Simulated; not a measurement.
# V_Ca-P_O in CaO (Fm-3m), charge +1

Aim: the structure, spin and electronic states of V_Ca-P_O in CaO (Fm-3m) with charge +1. The model is a cell of 32 host atoms with 1 site emptied and P put on another atom's site.

Main program and level: unnamed code; plane-wave PAW DFT, PBEsol; relaxation and single points of a defect supercell at fixed charge in a uniform background.

### Step 1. The starting structure

The cell holds 31 atoms: 15 Ca, 15 O and 1 P. Its edges and angles: a = 8.257 Å, b = 8.257 Å, c = 8.257 Å, α = 109.5°, β = 109.5°, γ = 109.5°. It derives from CaO (space group Fm-3m). Nearest the centre at fractional (0.125, 0.375, 0.250): P17 at 1.19 Å, O26 at 2.66 Å, O18 at 2.66 Å, Ca13 at 2.66 Å, Ca1 at 2.66 Å, Ca3 at 2.66 Å, Ca6 at 2.66 Å, O23 at 2.66 Å. The cell carries charge +1.

The host's dielectric constants go in as inputs: 3.86 for the electrons alone, 15.74 with the ions, computed on the host (DFPT, PBEsol).

The cell's shortest repeat is 8.3 Å.

Spin is on, and the cell's moment is fixed at 2 μB.

### Step 2. Geometry, PBEsol

Each atom starts 0.05 Å or so off its site in a random direction: a symmetric start keeps its symmetry, and would miss off-centre moves and Jahn–Teller distortions. Forces are taken at one point at (¼, ¼, ¼). The cell holds 1 electron fewer than the neutral one, with a uniform background that keeps it neutral on the whole. The moment is locked at 2 μB to get this spin state; other moments, where tried, are runs of their own.

Input file qp1_M2.relax/input.yaml:

```yaml
crystal:
  lattice:
    - [-4.76713815, 4.76713815, 4.76713815]
    - [4.76713815, -4.76713815, 4.76713815]
    - [4.76713815, 4.76713815, -4.76713815]
  atoms:
    - { symbol: Ca, position: [0.0, 0.0, 0.0] }
    - { symbol: Ca, position: [0.0, 0.25, 0.75] }
    - { symbol: Ca, position: [0.0, 0.5, 0.5] }
    - { symbol: Ca, position: [0.0, 0.75, 0.25] }
    - { symbol: Ca, position: [0.25, 0.0, 0.75] }
    - { symbol: Ca, position: [0.25, 0.25, 0.5] }
    - { symbol: Ca, position: [0.25, 0.5, 0.25] }
    - { symbol: Ca, position: [0.25, 0.75, 0.0] }
    - { symbol: Ca, position: [0.5, 0.0, 0.5] }
    - { symbol: Ca, position: [0.5, 0.25, 0.25] }
    - { symbol: Ca, position: [0.5, 0.5, 0.0] }
    - { symbol: Ca, position: [0.5, 0.75, 0.75] }
    - { symbol: Ca, position: [0.75, 0.0, 0.25] }
    - { symbol: Ca, position: [0.75, 0.25, 0.0] }
    - { symbol: Ca, position: [0.75, 0.5, 0.75] }
    - { symbol: Ca, position: [0.75, 0.75, 0.5] }
    - { symbol: O, position: [0.0, 0.0, 0.5] }
    - { symbol: O, position: [0.0, 0.25, 0.25] }
    - { symbol: O, position: [0.0, 0.5, 0.0] }
    - { symbol: O, position: [0.0, 0.75, 0.75] }
    - { symbol: O, position: [0.25, 0.0, 0.25] }
    - { symbol: O, position: [0.25, 0.25, 0.0] }
    - { symbol: O, position: [0.25, 0.5, 0.75] }
    - { symbol: O, position: [0.25, 0.75, 0.5] }
    - { symbol: O, position: [0.5, 0.0, 0.0] }
    - { symbol: O, position: [0.5, 0.25, 0.75] }
    - { symbol: O, position: [0.5, 0.5, 0.5] }
    - { symbol: O, position: [0.5, 0.75, 0.25] }
    - { symbol: O, position: [0.75, 0.0, 0.75] }
    - { symbol: O, position: [0.75, 0.25, 0.5] }
    - { symbol: O, position: [0.75, 0.5, 0.25] }
    - { symbol: O, position: [0.75, 0.75, 0.0] }
  supercell: [1, 1, 1]
  defects: [{ vacancy: 6 }, { substitution: { at: 17, symbol: P } }]
total_charge: 1
basis:
  ecutwfc: 420
  xc_grid: 2
hamiltonian:
  xc: pbesol
kpoints:
  mp_grid: { grid: [1, 1, 1], shift: [0.25, 0.25, 0.25] }
magnetization:
  spin_polarized: true
  initial_magnetization: 2
  spin_locking: { lock_magnetization: hard }
scf:
  occupations: { method: fixed }
  max_iter: 60
output:
  forces: true
  charged_corrections:
    epsilon: 3.86
    static_epsilon: 15.74
    defect_position: [0.125, 0.375, 0.25]
relax:
  f_tol: 0.02
  max_steps: 80
  random_displacement: { amplitude: 0.05, seed: 8871 }
checkpoint:
  write: "../qp1_M2.relax.run"
  compress: false
  write_wavefunctions: true
  write_every: 100000
```

Run with:

```
$ dft run input.yaml --threads 2 --pin off --max-ram 3768MiB --backend cpu --events-out ev --progress --plain --runs-dir out
```

Numbers of over 12 decimals in the logs are rounded to 6 here.

The program printed:

```text
[... repeated set-up lines and file paths are left out, and long positions are rounded to six places ...]
Engine: dft, aarch64-unknown-linux-gnu
Pseudopotentials: kind: paw
Pseudopotential: Ca, paw, valence charge 10, recommended cutoff 420 eV (normal), Ca.paw
Pseudopotential: O, paw, valence charge 6, recommended cutoff 420 eV (normal), O.paw
Pseudopotential: P, paw, valence charge 5, recommended cutoff 420 eV (normal), P.paw
Functional definition: PBEsol
  exchange = pbesol_x
  correlation = pbesol_c
Crystal: 31 atoms, lattice volume = 433.344 Å³
Basis set: ecut = 420 eV, 8391 PW (Γ), exchange–correlation on 120×120×120 points (8 copies of the dense FFT grid, shifted against one another)
Bands: 154, of which v1, the nominal top of the filled ones, is band 122 counted from 1 (121 counted from 0)
Symmetry: 1 space group operations
k-points: 1
Non-local potential: Ca, projectors of the file, l = 0: 3, l = 1: 2, l = 2: 2
Non-local potential: O, projectors of the file, l = 0: 2, l = 1: 2, l = 2: 1
Non-local potential: P, projectors of the file, l = 0: 2, l = 1: 2, l = 2: 2
PAW form: soft (Blöchl's): semilocal exchange-correlation on the pseudo side does not see the compensation charge
PAW frozen core: Ca, regenerated for the run's functional, and the local potential with it (the file was generated under x = pbe(κ = 0.804, μ = 0.219515), c = pbe(β = 0.066725))
PAW frozen core: O, regenerated for the run's functional, and the local potential with it (the file was generated under x = pbe(κ = 0.804, μ = 0.219515), c = pbe(β = 0.066725))
PAW frozen core: P, regenerated for the run's functional, and the local potential with it (the file was generated under x = pbe(κ = 0.804, μ = 0.219515), c = pbe(β = 0.066725))
PAW one-centre angular grid: Ca, 110 points (default); XC on 64 Gauss nodes
PAW one-centre angular grid: O, 110 points (default); XC on 64 Gauss nodes
PAW one-centre angular grid: P, 110 points (default); XC on 64 Gauss nodes
Initial density: superposition of atomic densities (chi_scale 0.1, normalization cell, long waves kept (reshape's long-wave potential 0.23 eV rms))
Starting moments: Σ|m| = 2 μB on 31 of 31 sites
Initial wavefunctions: pseudopotential atomic-orbital guess
Functional: x = pbesol(κ = 0.804, μ = 0.123457), c = pbesol(β = 0.046)
SCF iter   1: F=—  HF=-36133.428547 eV  |F-HF|=—  |Δ(HF+E_count)|=         —  Δρ=7.88e-2 (↑6.71e-2 ↓7.88e-2)  dr2=1.31e2  dr2_m=4.25e-1  M=2.000 μB ∫|m|=2.047 μB  β_m=0.30  ethr=3.10e-3  ⟨swp⟩=7.0  Hψ=1006  notcnv=0  defer=58
preconditioner: auto → Resta (q_TF=auto, 2.479 Å⁻¹)  ε∞=3.5  [insulator: Δε(μ)=0.097 eV  Ē_g=16.649 eV  n_scr=134 (ndim 8)  ℏωp=26.1 eV  f_vac=0.001  ε∞_Penn≈3.5]
spin=Collinear: Resta preconditioning applied to the charge; magnetization (m = ρ↑ − ρ↓) channel mixes plain (no charge-response kernel on spin).
SCF iter   2: F=—  HF=-36112.459076 eV  |F-HF|=—  |Δ(HF+E_count)|=    2.10e1  Δρ=3.37e-2 (↑2.62e-2 ↓3.37e-2)  dr2=1.84e1  dr2_m=3.16e-1  M=2.000 μB ∫|m|=2.065 μB  β_m=0.30  ethr=3.10e-3  ⟨swp⟩=4.0  Hψ=656  notcnv=0  defer=58
SCF iter   3: F=—  HF=-36109.999021 eV  |F-HF|=—  |Δ(HF+E_count)|=    2.46e0  Δρ=2.17e-2 (↑1.65e-2 ↓2.17e-2)  dr2=8.00e0  dr2_m=1.71e-1  M=2.000 μB ∫|m|=2.081 μB  β_m=0.34  ethr=3.10e-3  ⟨swp⟩=2.5  Hψ=435  notcnv=0  defer=58
SCF iter   4: F=—  HF=-36109.051700 eV  |F-HF|=—  |Δ(HF+E_count)|=   9.47e-1  Δρ=1.63e-2 (↑1.18e-2 ↓1.63e-2)  dr2=4.24e0  dr2_m=1.10e-1  M=2.000 μB ∫|m|=2.119 μB  β_m=0.36  ethr=3.10e-3  ⟨swp⟩=3.0  Hψ=360  notcnv=0  defer=60
SCF iter   5: F=—  HF=-36108.617880 eV  |F-HF|=—  |Δ(HF+E_count)|=   4.34e-1  Δρ=9.41e-3 (↑5.09e-3 ↓9.41e-3)  dr2=7.87e-1  dr2_m=6.40e-2  M=2.000 μB ∫|m|=2.194 μB  β_m=0.37  ethr=1.74e-3  ⟨swp⟩=3.0  Hψ=430  notcnv=0  defer=60
SCF iter   6: F=—  HF=-36108.638905 eV  |F-HF|=—  |Δ(HF+E_count)|=   2.10e-2  Δρ=7.50e-3 (↑4.37e-3 ↓7.50e-3)  dr2=5.68e-1  dr2_m=4.06e-2  M=2.000 μB ∫|m|=2.255 μB  β_m=0.38  ethr=3.22e-4  ⟨swp⟩=2.5  Hψ=334  notcnv=0  defer=60
SCF iter   7: F=—  HF=-36108.634474 eV  |F-HF|=—  |Δ(HF+E_count)|=   4.43e-3  Δρ=5.49e-3 (↑2.38e-3 ↓5.49e-3)  dr2=2.29e-1  dr2_m=2.53e-2  M=2.000 μB ∫|m|=2.269 μB  β_m=0.44  ethr=2.33e-4  ⟨swp⟩=2.5  Hψ=337  notcnv=0  defer=60
SCF iter   8: F=—  HF=-36108.657217 eV  |F-HF|=—  |Δ(HF+E_count)|=   2.27e-2  Δρ=1.34e-2 (↑1.87e-3 ↓1.34e-2)  dr2=1.53e0  dr2_m=1.58e-1  M=2.000 μB ∫|m|=2.318 μB  β_m=0.29  ethr=9.39e-5  ⟨swp⟩=3.0  Hψ=394  notcnv=0  defer=60  recentre
SCF iter   9: F=—  HF=-36108.647061 eV  |F-HF|=—  |Δ(HF+E_count)|=   1.02e-2  Δρ=2.69e-3 (↑7.24e-4 ↓2.69e-3)  dr2=5.31e-2  dr2_m=6.92e-3  M=2.000 μB ∫|m|=2.326 μB  β_m=0.28  ethr=9.39e-5  ⟨swp⟩=2.5  Hψ=324  notcnv=0  defer=59
SCF iter  10: F=—  HF=-36108.648635 eV  |F-HF|=—  |Δ(HF+E_count)|=   1.57e-3  Δρ=2.04e-3 (↑1.14e-3 ↓2.04e-3)  dr2=3.49e-2  dr2_m=6.26e-3  M=2.000 μB ∫|m|=2.355 μB  β_m=0.39  ethr=2.18e-5  ⟨swp⟩=2.5  Hψ=345  notcnv=0  defer=60
SCF iter  11: F=—  HF=-36108.650820 eV  |F-HF|=—  |Δ(HF+E_count)|=   2.19e-3  Δρ=1.76e-3 (↑4.78e-4 ↓1.76e-3)  dr2=1.73e-2  dr2_m=3.85e-3  M=2.000 μB ∫|m|=2.378 μB  β_m=0.45  ethr=1.43e-5  ⟨swp⟩=2.0  Hψ=336  notcnv=0  defer=60
SCF iter  12: F=—  HF=-36108.652651 eV  |F-HF|=—  |Δ(HF+E_count)|=   1.83e-3  Δρ=1.16e-3 (↑9.37e-4 ↓1.16e-3)  dr2=1.17e-2  dr2_m=2.70e-3  M=2.000 μB ∫|m|=2.422 μB  β_m=0.52  ethr=7.08e-6  ⟨swp⟩=2.5  Hψ=371  notcnv=0  defer=60
SCF iter  13: F=—  HF=-36108.654705 eV  |F-HF|=—  |Δ(HF+E_count)|=   2.05e-3  Δρ=8.25e-4 (↑8.25e-4 ↓7.10e-4)  dr2=5.09e-3  dr2_m=1.51e-3  M=2.000 μB ∫|m|=2.497 μB  β_m=0.59  ethr=4.78e-6  ⟨swp⟩=2.5  Hψ=371  notcnv=0  defer=60
SCF iter  14: F=—  HF=-36108.658557 eV  |F-HF|=—  |Δ(HF+E_count)|=   3.85e-3  Δρ=1.46e-3 (↑5.24e-4 ↓1.46e-3)  dr2=2.08e-2  dr2_m=1.32e-3  M=2.000 μB ∫|m|=2.561 μB  β_m=0.35  ethr=2.09e-6  ⟨swp⟩=3.0  Hψ=597  notcnv=0  defer=60  recentre
SCF iter  15: F=—  HF=-36108.657268 eV  |F-HF|=—  |Δ(HF+E_count)|=   1.29e-3  Δρ=5.54e-4 (↑5.27e-4 ↓5.54e-4)  dr2=2.52e-3  dr2_m=6.99e-4  M=2.000 μB ∫|m|=2.571 μB  β_m=0.42  ethr=2.09e-6  ⟨swp⟩=2.0  Hψ=379  notcnv=0  defer=60
SCF iter  16: F=—  HF=-36108.657779 eV  |F-HF|=—  |Δ(HF+E_count)|=   5.11e-4  Δρ=3.40e-4 (↑2.99e-4 ↓3.40e-4)  dr2=8.18e-4  dr2_m=2.48e-4  M=2.000 μB ∫|m|=2.591 μB  β_m=0.36  ethr=1.03e-6  ⟨swp⟩=2.0  Hψ=377  notcnv=0  defer=60
SCF iter  17: F=—  HF=-36108.658285 eV  |F-HF|=—  |Δ(HF+E_count)|=   5.06e-4  Δρ=2.39e-4 (↑2.04e-4 ↓2.39e-4)  dr2=5.18e-4  dr2_m=1.18e-4  M=2.000 μB ∫|m|=2.652 μB  β_m=0.46  ethr=3.35e-7  ⟨swp⟩=3.0  Hψ=568  notcnv=0  defer=60
[...]
SCF iter   5: F=-36116.778563 eV  HF=-36116.778563 eV  |F-HF|=2.41e-8  |Δ(HF+E_count)|=   2.79e-7  Δρ=3.01e-6 (↑2.99e-6 ↓3.01e-6)  dr2=9.67e-8  dr2_m=1.11e-8  M=2.000 μB ∫|m|=2.063 μB  β_m=0.70  ethr=4.10e-11  ⟨swp⟩=3.0  Hψ=1076  notcnv=0
iter 6 did not close the SCF: its close was put off for a magnetic moment that had not settled (scf_convergence_deferred on its scf_iter line)
SCF iter   6: F=-36116.778563 eV  HF=-36116.778564 eV  |F-HF|=3.93e-8  |Δ(HF+E_count)|=   2.31e-8  Δρ=1.97e-6 (↑1.78e-6 ↓1.97e-6)  dr2=5.27e-8  dr2_m=1.31e-9  M=2.000 μB ∫|m|=2.063 μB  β_m=0.61  ethr=3.97e-11  ⟨swp⟩=2.0  Hψ=831  notcnv=0
SCF iter   7: F=-36116.778564 eV  HF=-36116.778564 eV  |F-HF|=3.49e-10  |Δ(HF+E_count)|=   5.62e-9  Δρ=3.19e-7 (↑3.19e-7 ↓2.93e-7)  dr2=1.22e-9  dr2_m=1.01e-10  M=2.000 μB ∫|m|=2.063 μB  ethr=2.16e-11  ⟨swp⟩=2.0  Hψ=684  notcnv=0
SCF 18 converged in 7 iterations: F = -36116.778564 eV  dr2 = 1.22e-9
relax step  18: F+E_penalty+E_count = -36116.77856351 eV  Δ(F+E_penalty+E_count) = -9.748e-5 eV  max|allowed force component| = 2.902e-3 eV/Å  Δτ_max = 0.0067 Å  (7 SCF iters, accepted)
NSCF: frozen V_eff on 1 k-points
the band table was solved once a step of the walk had ended and its energy, with any forces and stress, was formed, with the checks that follow a solve (1568 applications of the Hamiltonian). They found nothing against the state; [...]
SCF converged after 7 iterations
Stability checked in part: among states of this total moment the steps that led to this state did not find it unstable. No probe was made; neither looks for a lower state of another moment (fixed_total_moment; see scf.lower_state_search)
Magnetization: 2.0000 μB (123.0000 up, 121.0000 down)
Absolute magnetization: 2.0669 μB (∫|ρ↑−ρ↓|, with the PAW one-centre terms)
Spin contamination: 0.0048 ħ² per cell (⟨S²⟩ above its minimum at these occupations)
Per-site moments (μB) at R_I (Å): [(0.015766, 0.920078), (0.000700288, 0.949544), (0.00231043, 0.936668), [... 28 left out ...]
Free energy (F): -36116.778564 eV
Harris-Foulkes:  -36116.778564 eV  (|F-HF|=3.49e-10)
Internal energy: -36116.778564 eV  (E = F + TS)
E sigma→0 (E₀):  -36116.778564 eV
Fermi energy:    9.474994 (↑ 9.474994, ↓ 7.527871) eV
--- Per-component energies (eV) ---
  E_band       = -1522.346791
  E_kinetic    = 6890.983585
  E_local      = -14189.607558  (includes V_loc(G=0)·N_el)
  E_nonlocal   = 1725.775772
  E_hartree    = 4803.830067
  E_xc         = -3211.709970
  E_vxc        = -4045.868762  (∫ρ·V_xc dr)
  E_paw        = -15387.717322  (= ΣΔE_a)
  E_vpaw       = -1511.325879  (= ΣTr[D̂ρ^β])
  E_aug_tail   = 0.036110  (compensation charges beyond the density's cutoff)
  E_ewald      = -16750.726577
  E_core_change = 2.357329  (= ΣΔE_core)
  E_smearing   = -0.000000  (= −TS)
  E_closure    = 0.000000  (closes the sum)
  E_deformation_potential = 18.990996  (in the stress; not in F)
  Σ components = -36116.778564   (vs F -36116.778564, Δ=0.00e0)
--- Forces (eV/Å), atoms counted from 1 ---
  atom   1  Ca     0.00098421     0.00024942    -0.00235487
  atom   2  Ca    -0.00117428    -0.00029378     0.00078447
  atom   3  Ca     0.00177633    -0.00019520    -0.00137431
  atom   4  Ca     0.00027334     0.00070991     0.00046361
  atom   5  Ca    -0.00048606    -0.00002617     0.00032870
  atom   6  Ca    -0.00139298    -0.00000628    -0.00058866
  atom   7  Ca     0.00066078     0.00274617     0.00195568
  atom   8  Ca    -0.00056915    -0.00049750    -0.00035752
  atom   9  Ca    -0.00130689     0.00012388     0.00127086
  atom  10  Ca     0.00224889     0.00014171     0.00103402
  atom  11  Ca     0.00111601     0.00002397     0.00000232
  atom  12  Ca    -0.00052244    -0.00041155    -0.00044202
  atom  13  Ca     0.00010519    -0.00012771    -0.00095483
  atom  14  Ca     0.00033680    -0.00009805    -0.00124334
  atom  15  Ca    -0.00062722    -0.00290200     0.00153210
  atom  16  O      0.00076143     0.00141554    -0.00028603
  atom  17  P      0.00025155    -0.00047978     0.00269777
  atom  18  O     -0.00015595     0.00126310    -0.00089114
  atom  19  O     -0.00090371    -0.00024162    -0.00032566
  atom  20  O     -0.00016238    -0.00017407    -0.00044733
  atom  21  O      0.00089225     0.00055908    -0.00117328
  atom  22  O     -0.00037819    -0.00107166    -0.00111636
  atom  23  O     -0.00130520     0.00030393    -0.00026786
  atom  24  O     -0.00077032    -0.00137336    -0.00020944
  atom  25  O      0.00043037     0.00003461    -0.00034304
  atom  26  O      0.00078987    -0.00106183    -0.00096459
  atom  27  O     -0.00046587     0.00003213     0.00183605
  atom  28  O      0.00005447     0.00032052     0.00016600
  atom  29  O      0.00214757     0.00018953     0.00118220
  atom  30  O     -0.00043499     0.00106852    -0.00025115
  atom  31  O     -0.00216222    -0.00022655     0.00033252
  max |Σ_I F_I| component: 1.12e-5 eV/Å
--- Charged-cell corrections in eV (Makov–Payne, q = +1.000 e, ε = 15.740) ---
  F (periodic)     = -36116.778564  (uncorrected; the corrections below are reported, never added to it)
  E_corr1          = +0.174598  (monopole, q²α_M/2εL)
  F Makov-Payne    = -36116.603966  (F + E_corr1; no measured alignment; for a localised charge, not one spread in a band: unchecked)
  no potential alignment in this run, which stands beside a crystal: run the host's input off dft write-host-input, and read the two finished runs by dft place-levels (neither reads a slab, a wire or a sheet, whose cell leaves a vacuum)
--- Band table (eV) ---
  k-point 0 ↑: bands = ["-29.9809", "-29.9033", "-29.8488", "-29.7421", [... 146 left out ...] "14.9892", "15.1497", "15.1700", "15.2893"]
  k-point 0 ↓: bands = ["-29.9601", "-29.9001", "-29.8472", "-29.7358", [... 146 left out ...] "15.0117", "15.1965", "15.2025", "15.3218"]
--- Relaxed structure (18 steps of the walk, 17 accepted, 0 SCFs on fresh bases) ---
  F+E_penalty+E_count = -36116.77856351 eV   max|allowed force component| = 2.902e-3 eV/Å
  atoms:
    - { symbol: Ca, position: [-0.020783, -0.035987, -0.015751] }
    - { symbol: Ca, position: [-0.015997, 0.245478, 0.743467] }
    - { symbol: Ca, position: [-0.001731, 0.511658, 0.512835] }
    - { symbol: Ca, position: [-0.001527, 0.739118, 0.251738] }
    - { symbol: Ca, position: [0.243168, -0.007953, 0.748341] }
    - { symbol: Ca, position: [0.260037, 0.245982, 0.511543] }
    - { symbol: Ca, position: [0.245618, 0.739515, 0.004810] }
    - { symbol: Ca, position: [0.483945, -0.024682, 0.490828] }
    - { symbol: Ca, position: [0.501455, 0.245468, 0.260926] }
    - { symbol: Ca, position: [0.498115, 0.506319, 0.007662] }
    - { symbol: Ca, position: [0.486825, 0.739111, 0.740072] }
    - { symbol: Ca, position: [0.736100, -0.013685, 0.249672] }
    - { symbol: Ca, position: [0.733901, 0.245974, -0.014611] }
    - { symbol: Ca, position: [0.741886, 0.491849, 0.749417] }
    - { symbol: Ca, position: [0.734168, 0.739531, 0.493362] }
    - { symbol: O, position: [-0.002260, 0.001540, 0.502222] }
    - { symbol: P, position: [0.181361, 0.389179, 0.207297] }
    - { symbol: O, position: [-0.019566, 0.494367, -0.018979] }
    - { symbol: O, position: [-0.002769, 0.748772, 0.751004] }
    - { symbol: O, position: [0.241850, -0.008285, 0.248805] }
    - { symbol: O, position: [0.231092, 0.271717, 0.040050] }
    - { symbol: O, position: [0.241726, 0.490215, 0.746164] }
    - { symbol: O, position: [0.239917, 0.756677, 0.516204] }
    - { symbol: O, position: [0.498769, 0.001556, 0.003270] }
    - { symbol: O, position: [0.489793, 0.244370, 0.754031] }
    - { symbol: O, position: [0.512799, 0.494364, 0.513373] }
    - { symbol: O, position: [0.508804, 0.757457, 0.248109] }
    - { symbol: O, position: [0.742354, -0.008296, 0.749309] }
    - { symbol: O, position: [0.748138, 0.243683, 0.494999] }
    - { symbol: O, position: [0.743487, 0.490205, 0.247942] }
    - { symbol: O, position: [0.743437, 0.746292, 0.002308] }
```

It took 9.5 min on 2 threads of Arm Neoverse N1, shared host; peak memory 1 GiB.

Relaxation path:

```
step  energy less that of the first step (eV)  largest force component (eV/Å)
   1                                   0.0000                          4.5690
   2                                  -3.1055                          2.3108
   3                                  -3.7773                          1.9984
   4                                  -4.2353                          2.1504
   5                                  -4.7120                          2.1419
   6                                  -5.1814                          1.9177
   7                                  -5.6091                          1.6315
   8                                  -6.1734                          2.3285
   9                                  -6.7438                          1.7334
  10                                  -7.2913                          1.6636
  11                                  -7.8743                          0.7949
  12                                  -7.8433                          0.7407
  13                                  -8.0143                          0.5524
  14                                  -8.0768                          0.3076
  15                                  -8.1164                          0.1267
  16                                  -8.1184                          0.0555
  17                                  -8.1199                          0.0267
  18                                  -8.1200                          0.0029
```

Relaxation step 12 was tried and not accepted.

The atoms that moved most (Å, from the sites as typed, ahead of the random displacement, the mean shift of all atoms taken out):

```
atom      dx      dy      dz  length
 P17  -0.404   0.000   1.737   1.783
 O21   0.385   0.000  -0.172   0.422
 Ca1  -0.147   0.000  -0.190   0.241
 O23   0.157   0.000  -0.088   0.180
 Ca8  -0.085   0.000  -0.145   0.168
 O18  -0.024  -0.154  -0.024   0.158
 O26  -0.024   0.154  -0.024   0.158
 Ca6  -0.012   0.125  -0.021   0.127
```

The relaxed structure:

```xyz
31
Lattice="-4.7671 4.7671 4.7671 4.7671 -4.7671 4.7671 4.7671 4.7671 -4.7671" Properties=species:S:1:pos:R:3 pbc="T T T"
Ca   -0.1476   -0.0026   -0.1955
Ca    4.7907    2.2977   -2.4502
Ca    4.8921   -0.0026   -0.0139
Ca    4.7308   -2.3307    2.3161
Ca    2.3703    4.7646   -2.4461
Ca    2.3716    2.5056   -0.0263
Ca    2.3774   -2.3315    4.6733
Ca   -0.0848    4.7645   -0.1505
Ca    0.0235    2.4642    2.3168
Ca    0.0756   -0.0026    4.7518
Ca    4.7307    2.3253    2.3162
Ca   -2.3841    4.7645    2.2536
Ca   -2.3957    2.2564    4.7409
Ca    2.3806    4.7645    2.3088
Ca    2.3775    2.3264    4.6734
O     2.4123    2.3760   -2.3976
P     1.9789   -0.0025    1.7316
O     2.3595   -2.5405    2.3539
O     7.1628   -0.0026   -0.0238
O    -0.0063    2.3785   -0.0726
O     0.3846   -0.0027    2.2060
O     4.7416    2.3725   -0.0678
O     4.9243   -0.0027    2.2901
O    -2.3547    2.3859    2.3695
O     2.4246    4.7645   -0.0947
O     2.3594    2.5352    2.3540
O     2.3681   -0.0026    4.8537
O    -0.0064    7.1505   -0.0727
O    -0.0451    4.7645    2.3684
O    -0.0255    2.3894    4.6992
O     0.0246   -0.0026    7.0907
```

The largest force component ends at 0.0029 eV/Å, within the tolerance of 0.02 eV/Å. The energy fell by 8.12 eV, counted from the randomly displaced start.

Neighbours of the ideal centre at the end:

```
atom  distance (Å)
 P17         0.675
 O21         2.242
 O23         2.768
 Ca3         2.783
 Ca6         2.786
 O26         2.789
Ca13         2.791
 O18         2.794
```

Among the atoms that came to bonding distance: O21–P17 1.66 Å (from 3.37).

(Part 1 of 2 ends here.)

[Logs are printed without paths, hosts, clocks, repeated set-up lines and the standing remarks that a program may print on its own settings, such as how far it seeks lower states.]

[Hosts, paths, dates, database ids (printed as entryN), source tags and the programs' standing remarks are cut or masked in the printed files.]

[A defect's name tells the site on which it was built; relaxed atoms can leave that site.]

[For some hosts the program warned that the k-mesh of the response run may be too coarse for force constants and the static dielectric constant; such warnings are not shown here.]
